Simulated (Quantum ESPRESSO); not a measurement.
# ZrS2 (P-3m1): zone-centre phonons, part 2 of 3

Which modes does ZrS2 (P-3m1) have at the zone centre?

Quantum ESPRESSO 7.5; DFT LDA, scalar-relativistic, plane waves, PseudoDojo norm-conserving pseudopotentials.

So far. Step 2 (A first look): A gap of 0.95 eV opens on this mesh, so the crystal is taken as an insulator; the start stands at -4.5 GPa. Step 4 (Ground state): The cell stands at 0 GPa, close enough for phonons. The relaxed cell has a = 3.596, c = 5.653 Å (conventional setting).

### 5. Linear response at Γ

At q = 0 one unit cell holds all displacements; symmetry groups them into irreducible representations that are solved one by one. The response to a field gives ε∞ and the Born charges, which polar modes need.

The input, ph.in:

```
phonons
&INPUTPH
  prefix = 'x'
  outdir = './tmp'
  fildyn = 'g.dyn'
  tr2_ph = 1.0d-18
  epsil  = .true.
/
0.000000000000 0.000000000000 0.000000000000
```

Launch:

```sh
OMP_NUM_THREADS=1 mpirun -n 4 ph.x -nk 4 -in ph.in > ph.out
```

The program printed:

```text
[banners, grids, parts of the stress and lines that vanish by symmetry left out]
[banner, memory and clock lines left out]
Program PHONON v.7.5

     ./tmp/x.save/

     IMPORTANT: XC functional enforced from input :
     Exchange-correlation= PW
                           (   1   4   0   0   0   0   0)
     Any further DFT definition will be discarded
     Please, verify this is what you really want

     G-vector sticks info

     Reading collected, re-writing distributed wavefunctions in ./tmp/

     Number and degeneracy of irreps per q-point
       N         xq(1)         xq(2)         xq(3)   N irreps
       1   0.000000000   0.000000000   0.000000000       6
        1   2   1   1   2   2

     Calculation of q =    0.0000000   0.0000000   0.0000000

     phonons

     bravais-lattice index     =            4
     lattice parameter (alat)  =       6.7956  a.u.
     unit-cell volume          =     427.1947 (a.u.)^3
     number of atoms/cell      =            3
     number of atomic types    =            2
     kinetic-energy cut-off    =      70.0000  Ry
     charge density cut-off    =     280.0000  Ry
     convergence threshold     =      1.0E-18
     beta                      =       0.7000
     number of iterations used =            4
     Exchange-correlation= PW
                           (   1   4   0   0   0   0   0)

     celldm(1)=    6.79558  celldm(2)=    0.00000  celldm(3)=    1.57187
     celldm(4)=    0.00000  celldm(5)=    0.00000  celldm(6)=    0.00000

     crystal axes: (cart. coord. in units of alat)
               a(1) = (  1.0000  0.0000  0.0000 )
               a(2) = ( -0.5000  0.8660  0.0000 )
               a(3) = (  0.0000  0.0000  1.5719 )

     reciprocal axes: (cart. coord. in units 2 pi/alat)
               b(1) = (  1.0000  0.5774 -0.0000 )
               b(2) = (  0.0000  1.1547  0.0000 )
               b(3) = (  0.0000 -0.0000  0.6362 )

     Atoms inside the unit cell:

     Cartesian axes

     site n.  atom      mass           positions (alat units)
        1  Zr     91.2240   tau(    1) = (    0.00000    0.00000    0.00000  )
        2  S      32.0600   tau(    2) = (    0.50000    0.28868    1.16812  )
        3  S      32.0600   tau(    3) = (   -0.00000    0.57735    0.40375  )

     Computing dynamical matrix for
                    q = (   0.0000000   0.0000000   0.0000000 )

     13 Sym.Ops. (with q -> -q+G )

     G cutoff =  327.5298  (  33789 G-vectors)     FFT grid: ( 40, 40, 60)
     number of k points=    43
                       cart. coord. in units 2pi/alat
        k(    1) = (   0.0000000   0.0000000   0.0000000), wk =   0.0061728
        k(    2) = (   0.0000000   0.0000000   0.1590463), wk =   0.0123457
        k(    3) = (   0.0000000   0.0000000  -0.3180926), wk =   0.0061728
        [... further k-points left out ...]

     PseudoPot. # 1 for Zr read from file:
     ./pseudo/Zr.upf
     Pseudo is Norm-conserving + core correction, Zval = 12.0
     Using radial grid of 1584 points,  6 beta functions with:
                l(1) =   0
                l(2) =   0
                l(3) =   1
                l(4) =   1
                l(5) =   2
                l(6) =   2

     PseudoPot. # 2 for S  read from file:
     ./pseudo/S.upf
     Pseudo is Norm-conserving + core correction, Zval =  6.0
     Using radial grid of 1132 points,  6 beta functions with:
                l(1) =   0
                l(2) =   0
                l(3) =   1
                l(4) =   1
                l(5) =   2
                l(6) =   2

     Mode symmetry, D_3d (-3m)  point group:

     Electric field:
     Dielectric constant
     Born effective charges as d Force / d E

     Atomic displacements:
     There are    6 irreducible representations

     Representation     1      1 modes -  To be done

     Representation     2      2 modes -  To be done

     Representation     3      1 modes -  To be done

     Representation     4      1 modes -  To be done

     Representation     5      2 modes -  To be done

     Representation     6      2 modes -  To be done

     Alpha used in Ewald sum =   2.7000

     Electric Fields Calculation

      iter #   1   av.it.:  10.1
      thresh= 1.000E-02 alpha_mix =  0.700 |ddv_scf|^2 =  5.469E-06

      iter #   2   av.it.:  15.7
      thresh= 2.339E-04 alpha_mix =  0.700 |ddv_scf|^2 =  1.399E-05

      iter #   3   av.it.:  12.6
      thresh= 3.741E-04 alpha_mix =  0.700 |ddv_scf|^2 =  1.630E-08

      iter #   4   av.it.:  16.7
      thresh= 1.277E-05 alpha_mix =  0.700 |ddv_scf|^2 =  4.171E-10

      iter #   5   av.it.:  16.7
      thresh= 2.042E-06 alpha_mix =  0.700 |ddv_scf|^2 =  1.039E-11

      iter #   6   av.it.:  17.0
      thresh= 3.223E-07 alpha_mix =  0.700 |ddv_scf|^2 =  7.235E-13

      iter #   7   av.it.:  15.6
      thresh= 8.506E-08 alpha_mix =  0.700 |ddv_scf|^2 =  2.507E-14

      iter #   8   av.it.:  16.0
      thresh= 1.583E-08 alpha_mix =  0.700 |ddv_scf|^2 =  2.432E-16

      iter #   9   av.it.:  17.3
      thresh= 1.559E-09 alpha_mix =  0.700 |ddv_scf|^2 =  3.416E-17

      iter #  10   av.it.:  16.6
      thresh= 5.845E-10 alpha_mix =  0.700 |ddv_scf|^2 =  4.477E-19

     End of electric fields calculation

          Dielectric constant in cartesian axis

          (      14.007290002      -0.000000000       0.000000000 )
          (      -0.000000000      14.007290002       0.000000000 )
          (       0.000000000      -0.000000000       7.543428450 )

          Effective charges (d Force / dE) in cartesian axis without acoustic sum rule applied (asr)

           atom    1  Zr    Mean Z*:        5.57192
      Ex  (        7.23402       -0.00000        0.00000 )
      Ey  (        0.00000        7.23402        0.00000 )
      Ez  (        0.00000       -0.00000        2.24772 )
           atom    2  S     Mean Z*:       -2.81609
      Ex  (       -3.65938        0.00000        0.00000 )
      Ey  (        0.00000       -3.65938        0.00000 )
      Ez  (        0.00000        0.00000       -1.12951 )
           atom    3  S     Mean Z*:       -2.81609
      Ex  (       -3.65938        0.00000        0.00000 )
      Ey  (        0.00000       -3.65938        0.00000 )
      Ez  (        0.00000        0.00000       -1.12951 )

          Effective charges Sum: Mean:       -0.06026
             -0.08474        0.00000        0.00000
              0.00000       -0.08474        0.00000
              0.00000        0.00000       -0.01130

          Effective charges (d Force / dE) in cartesian axis with asr applied:
           atom    1  Zr    Mean Z*:        5.59200
      E*x (        7.26226       -0.00000        0.00000 )
      E*y (        0.00000        7.26226        0.00000 )
      E*z (        0.00000       -0.00000        2.25148 )
           atom    2  S     Mean Z*:       -2.79600
      E*x (       -3.63113        0.00000        0.00000 )
      E*y (       -0.00000       -3.63113       -0.00000 )
      E*z (        0.00000        0.00000       -1.12574 )
           atom    3  S     Mean Z*:       -2.79600
      E*x (       -3.63113        0.00000        0.00000 )
      E*y (       -0.00000       -3.63113       -0.00000 )
      E*z (        0.00000        0.00000       -1.12574 )

     Representation #   1 mode #   1

     Self-consistent Calculation

      iter #   1   av.it.:   9.0
      thresh= 1.000E-02 alpha_mix =  0.700 |ddv_scf|^2 =  3.153E-05

      iter #   2   av.it.:  15.0
      thresh= 5.616E-04 alpha_mix =  0.700 |ddv_scf|^2 =  1.345E-04

      iter #   3   av.it.:  13.6
      thresh= 1.160E-03 alpha_mix =  0.700 |ddv_scf|^2 =  5.192E-07

      iter #   4   av.it.:  14.4
      thresh= 7.206E-05 alpha_mix =  0.700 |ddv_scf|^2 =  9.118E-10

[...]
End of self-consistent calculation

     Convergence has been achieved

     Representation #   2 modes #   2   3

     Self-consistent Calculation

[...]
End of self-consistent calculation

     Convergence has been achieved

     Representation #   3 mode #   4

     Self-consistent Calculation

[...]
End of self-consistent calculation

     Convergence has been achieved

     Representation #   4 mode #   5

     Self-consistent Calculation

[...]
End of self-consistent calculation

     Convergence has been achieved

     Representation #   5 modes #   6   7

     Self-consistent Calculation

[...]
End of self-consistent calculation

     Convergence has been achieved

     Representation #   6 modes #   8   9

     Self-consistent Calculation

[...]
iter #   2   av.it.:  16.5
      thresh= 1.054E-04 alpha_mix =  0.700 |ddv_scf|^2 =  1.520E-07

      iter #   3   av.it.:  16.4
      thresh= 3.898E-05 alpha_mix =  0.700 |ddv_scf|^2 =  9.366E-10

      iter #   4   av.it.:  16.6
      thresh= 3.060E-06 alpha_mix =  0.700 |ddv_scf|^2 =  3.120E-11

      iter #   5   av.it.:  16.4
      thresh= 5.586E-07 alpha_mix =  0.700 |ddv_scf|^2 =  4.347E-13

      iter #   6   av.it.:  16.7
      thresh= 6.593E-08 alpha_mix =  0.700 |ddv_scf|^2 =  1.482E-15

      iter #   7   av.it.:  16.8
      thresh= 3.849E-09 alpha_mix =  0.700 |ddv_scf|^2 =  1.432E-17

      iter #   8   av.it.:  16.7
      thresh= 3.784E-10 alpha_mix =  0.700 |ddv_scf|^2 =  4.185E-19

     End of self-consistent calculation

     Convergence has been achieved

     Number of q in the star =    1
     List of q in the star:
          1   0.000000000   0.000000000   0.000000000

          Dielectric constant in cartesian axis

          (      14.007290002      -0.000000000       0.000000000 )
          (      -0.000000000      14.007290002       0.000000000 )
          (       0.000000000      -0.000000000       7.543428450 )

          Effective charges (d Force / dE) in cartesian axis without acoustic sum rule applied (asr)

           atom    1  Zr    Mean Z*:        5.57192
      Ex  (        7.23402       -0.00000        0.00000 )
      Ey  (        0.00000        7.23402        0.00000 )
      Ez  (        0.00000       -0.00000        2.24772 )
           atom    2  S     Mean Z*:       -2.81609
      Ex  (       -3.65938        0.00000        0.00000 )
      Ey  (        0.00000       -3.65938        0.00000 )
      Ez  (        0.00000        0.00000       -1.12951 )
           atom    3  S     Mean Z*:       -2.81609
      Ex  (       -3.65938        0.00000        0.00000 )
      Ey  (        0.00000       -3.65938        0.00000 )
      Ez  (        0.00000        0.00000       -1.12951 )

          Effective charges Sum: Mean:       -0.06026
             -0.08474        0.00000        0.00000
              0.00000       -0.08474        0.00000
              0.00000        0.00000       -0.01130

          Effective charges (d Force / dE) in cartesian axis with asr applied:
           atom    1  Zr    Mean Z*:        5.59200
      E*x (        7.26226       -0.00000        0.00000 )
      E*y (        0.00000        7.26226        0.00000 )
      E*z (        0.00000       -0.00000        2.25148 )
           atom    2  S     Mean Z*:       -2.79600
      E*x (       -3.63113        0.00000        0.00000 )
      E*y (       -0.00000       -3.63113       -0.00000 )
      E*z (        0.00000        0.00000       -1.12574 )
           atom    3  S     Mean Z*:       -2.79600
      E*x (       -3.63113        0.00000        0.00000 )
      E*y (       -0.00000       -3.63113       -0.00000 )
      E*z (        0.00000        0.00000       -1.12574 )

     Diagonalizing the dynamical matrix

     q = (    0.000000000   0.000000000   0.000000000 )

 **************************************************************************
     freq (    1) =       0.019131 [THz] =       0.638132 [cm-1]
     freq (    2) =       0.019131 [THz] =       0.638132 [cm-1]
     freq (    3) =       0.021978 [THz] =       0.733101 [cm-1]
     freq (    4) =       4.909968 [THz] =     163.778917 [cm-1]
     freq (    5) =       4.909968 [THz] =     163.778917 [cm-1]
     freq (    6) =       7.656215 [THz] =     255.383828 [cm-1]
     freq (    7) =       7.656215 [THz] =     255.383828 [cm-1]
     freq (    8) =       9.624222 [THz] =     321.029485 [cm-1]
     freq (    9) =       9.776814 [THz] =     326.119418 [cm-1]
 **************************************************************************

     Mode symmetry, D_3d (-3m)  point group:

     freq (   1-   2) =          0.6  [cm-1]   --> E_u  L_3'       I
     freq (   3-   3) =          0.7  [cm-1]   --> A_2u L_2'       I
     freq (   4-   5) =        163.8  [cm-1]   --> E_u  L_3'       I
     freq (   6-   7) =        255.4  [cm-1]   --> E_g  L_3        R
     freq (   8-   8) =        321.0  [cm-1]   --> A_1g L_1        R
     freq (   9-   9) =        326.1  [cm-1]   --> A_2u L_2'       I
```

The job ended after 8.1 min (4 MPI ranks of Arm Neoverse V1, shared host; 32 min of CPU time).

Numbers from this step:

```
miss of the charge sum rule                                       : 0.08474 e
largest acoustic frequency at the zone centre before the sum rule : 0.73 cm⁻¹
highest optical zone-centre mode (no LO-TO term)                  : 326.1 cm⁻¹
lowest optical zone-centre mode                                   : 163.8 cm⁻¹
mean high-frequency dielectric constant                           : 11.85
largest Born charge in size (third of the trace)                  : 5.572 e
```

Born charge (rows field, columns displacement), before the sum rule (e), principal values of the symmetric part by kind of site:

```tsv
atom	atoms with these values	low	middle	high	mean
Zr1	1	2.25	7.23	7.23	5.57
S2	2	-3.66	-3.66	-1.13	-2.82
```

In full for Zr1:

```
7.23 0.00 0.00
0.00 7.23 0.00
0.00 0.00 2.25
```

High-frequency dielectric tensor:

```
14.01  0.00  0.00
 0.00 14.01  0.00
 0.00  0.00  7.54
```

The acoustic modes at Γ come out as far as 0.7 cm⁻¹ from zero, where they should vanish, a small numerical error; the Born charges miss their sum rule by 0.085 e, too much: mesh or cutoff is short for the field response.

### 6. Modes with the sum rule

A rigid shift of the crystal must cost nothing, but grids and finite bases break this; the acoustic sum rule is imposed before the matrix is diagonalised again. With Born charges the intensities follow, and the static dielectric tensor.

The input, dynmat.in:

```
&INPUT
  fildyn = 'g.dyn'
  asr    = 'crystal'
  fileig = 'dynmat.eig'
  lperm  = .true.
/
```

Launch:

```sh
dynmat.x -in dynmat.in > dynmat.out
```

The program printed:

```text
[banner, memory and clock lines left out]
Program DYNMAT v.7.5

     Reading Dynamical Matrix from file g.dyn
     ...Force constants read
     ...epsilon and Z* read
     Acoustic Sum Rule: || Z*(ASR) - Z*(orig)|| =    6.949581E-02
     Acoustic Sum Rule: ||dyn(ASR) - dyn(orig)||=    9.359099E-06
     A direction for q was not specified:TO-LO splitting will be absent

     Polarizability (A^3 units)
     multiply by 0.216565 for Clausius-Mossotti correction
        65.524876   -0.000000    0.000000
        -0.000000   65.524876   -0.000000
         0.000000    0.000000   32.962849

     IR activities are in (D/A)^2/amu units

# mode   [cm-1]    [THz]      IR
    1      0.00    0.0000    0.0000
    2      0.00    0.0000    0.0000
    3      0.00    0.0000    0.0000
    4    163.78    4.9100   32.3150
    5    163.78    4.9100   32.3150
    6    255.38    7.6562    0.0000
    7    255.38    7.6562    0.0000
    8    321.03    9.6242    0.0000
    9    326.12    9.7769    3.1060

Electronic dielectric permittivity tensor (relative, adimensional)
        14.007290   -0.000000    0.000000
        -0.000000   14.007290   -0.000000
         0.000000    0.000000    7.543428

 ... with zone-center polar mode contributions
        54.595589    0.000000    0.000000
         0.000000   54.595589   -0.000000
         0.000000   -0.000000    8.527358

[end of the log left out, with the tail of the file of modes that dynmat.x writes under the same name]
```

Wall time 0.46 s (1 thread).

Read from the output:

```
mean static dielectric constant : 39.24
```

Unit eigenvectors of the mass-weighted matrix after the sum rule; no LO-TO term. The modes at Γ (shares of kinetic energy by element, %):

```tsv
mode	frequency (cm⁻¹)	symmetry	Zr %	S %
1	0.0	acoustic	59	41
2	0.0	acoustic	59	41
3	0.0	acoustic	59	41
4	163.8	Eu	41	59
5	163.8	Eu	41	59
6	255.4	Eg	0	100
7	255.4	Eg	0	100
8	321.0	A1g	0	100
9	326.1	A2u	41	59
```

Displacements in mode 4 (163.8 cm⁻¹), the largest set to 1:
```
Zr1  0.70  0.54  0.00
S2  -1.00 -0.76  0.00
S3  -1.00 -0.76  0.00
```

Displacements in mode 9 (326.1 cm⁻¹), the largest set to 1:
```
Zr1  0.00  0.00  0.70
S2   0.00  0.00 -1.00
S3   0.00  0.00 -1.00
```

Degenerate modes summed, no LO-TO term. Lines of the infrared spectrum (strongest = 100):

```tsv
position (cm⁻¹)	lines merged	label	IR intensity, relative
164	2	Eu	100
255	2	Eg	0.0
321	1	A1g	0.0
326	1	A2u	4.8
```

Static dielectric tensor (ions relaxed, fixed cell):

```
54.60  0.00  0.00
 0.00 54.60  0.00
 0.00  0.00  8.53
```

The rule moves no optical mode by more than 0.1 cm⁻¹.

(Continued in part 3 of 3.)

[Host names and launcher messages were left out of these logs when they were recorded.]

[Logs are printed without paths, hosts, clocks, repeated set-up lines and the standing remarks that a program may print on its own settings, such as how far it seeks lower states.]

[Hosts, paths, dates, database ids (printed as entryN), source tags and the programs' standing remarks are cut or masked in the printed files.]
